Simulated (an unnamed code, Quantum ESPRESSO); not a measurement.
## TiO2 (001), rutile: a film clamped to its substrate

A thin film takes the in-plane lattice of its substrate and is free along the normal. How do the free axis and the stress follow the misfit? The strained cell has c along the film normal; unstrained it is a = 4.5919 Å, b = 4.5919 Å, c = 2.9397 Å, α = 90.00°, β = 90.00°, γ = 90.00°, with 6 atoms. The symmetry of the cell is held, so distortions that would lower it, which this phase may prefer, aren't tested.

Calculated with Quantum ESPRESSO 7.5, PBEsol, GBRV 1.5 ultrasoft potentials, cutoff 680 eV, Fermi–Dirac smearing 0.02 eV, k-mesh 6×6×9, no spin polarisation, no spin-orbit coupling.

Relaxed positions at 0 %:

```
atom       x       y       z
  Ti  0.0000  0.0000  0.0000
  Ti  0.5000  0.5000  0.5000
   O  0.3044  0.3044  0.0000
   O  0.1956  0.8044  0.5000
   O  0.6956  0.6956  0.0000
   O  0.8044  0.1956  0.5000
```

```
ε∥ (%)   a (Å)   c (Å)  ε⊥ (%)  σ (GPa, tension positive)
    −3  4.4542  3.0057   2.246                     −12.20
    −2  4.5001  2.9817   1.431                      −7.91
    −1  4.5460  2.9598   0.683                      −3.83
     0  4.5919  2.9397   0.000                      −0.01
     1  4.6378  2.9215  −0.619                       3.55
     3  4.7297  2.8903  −1.681                       9.74
```

**Question.** A film of this kind shows the reflection with d = c/2 at 2θ = 64.055° (Cu Kα1, λ = 1.5406 Å). What are its in-plane strain and stress?

Least squares with y = y0 + y1 ε + y2 ε² (ε in %) gives ε⊥ = 0.000 + (−0.6539) ε + (0.0313) ε² and σ = −0.01 + (3.663) ε + (−0.136) ε² GPa. The linear terms put the ratio of free to applied strain at −0.654 and the biaxial modulus at 366 GPa.

Bragg's law gives c = 2λ/(2 sin θ) = 2.9050 Å, so ε⊥ = −1.180 %. Solving the quadratic for the root near zero gives ε∥ = 1.99 % and σ = 6.75 GPa. The run was made at +2 % and its stress is 6.81 GPa.

With c as the unique axis, zero normal stress gives ε⊥/ε∥ = −2C13/C33 for relaxed atoms, so 2C13/C33 is about 0.65.

The negative ε² term means that the crystal stiffens in compression and softens in tension.

The same fit over all rows at other levels or in other programs gives the strain ratio = −0.652 with PBEsol (unnamed code) and −0.649 with PBEsol (Quantum ESPRESSO, PseudoDojo).

Wall times in the study that this comes from, which may hold more runs than are used here (PBEsol, TiO2, 6 atoms, k-mesh 6×6×9), on shared hosts:

| program | run | cutoff | hardware | runs | wall time |
| --- | --- | --- | --- | --- | --- |
| unnamed code | cell relaxation | 600 eV | 4 threads of Arm Neoverse V1 | 1 | 9.3 s |
| unnamed code | cell relaxation and bands | 600 eV | 4 threads of Arm Neoverse V1 | 7 | 8.3 to 14 s each |

[Logs are printed without paths, hosts, clocks, repeated set-up lines and the standing remarks that a program may print on its own settings, such as how far it seeks lower states.]
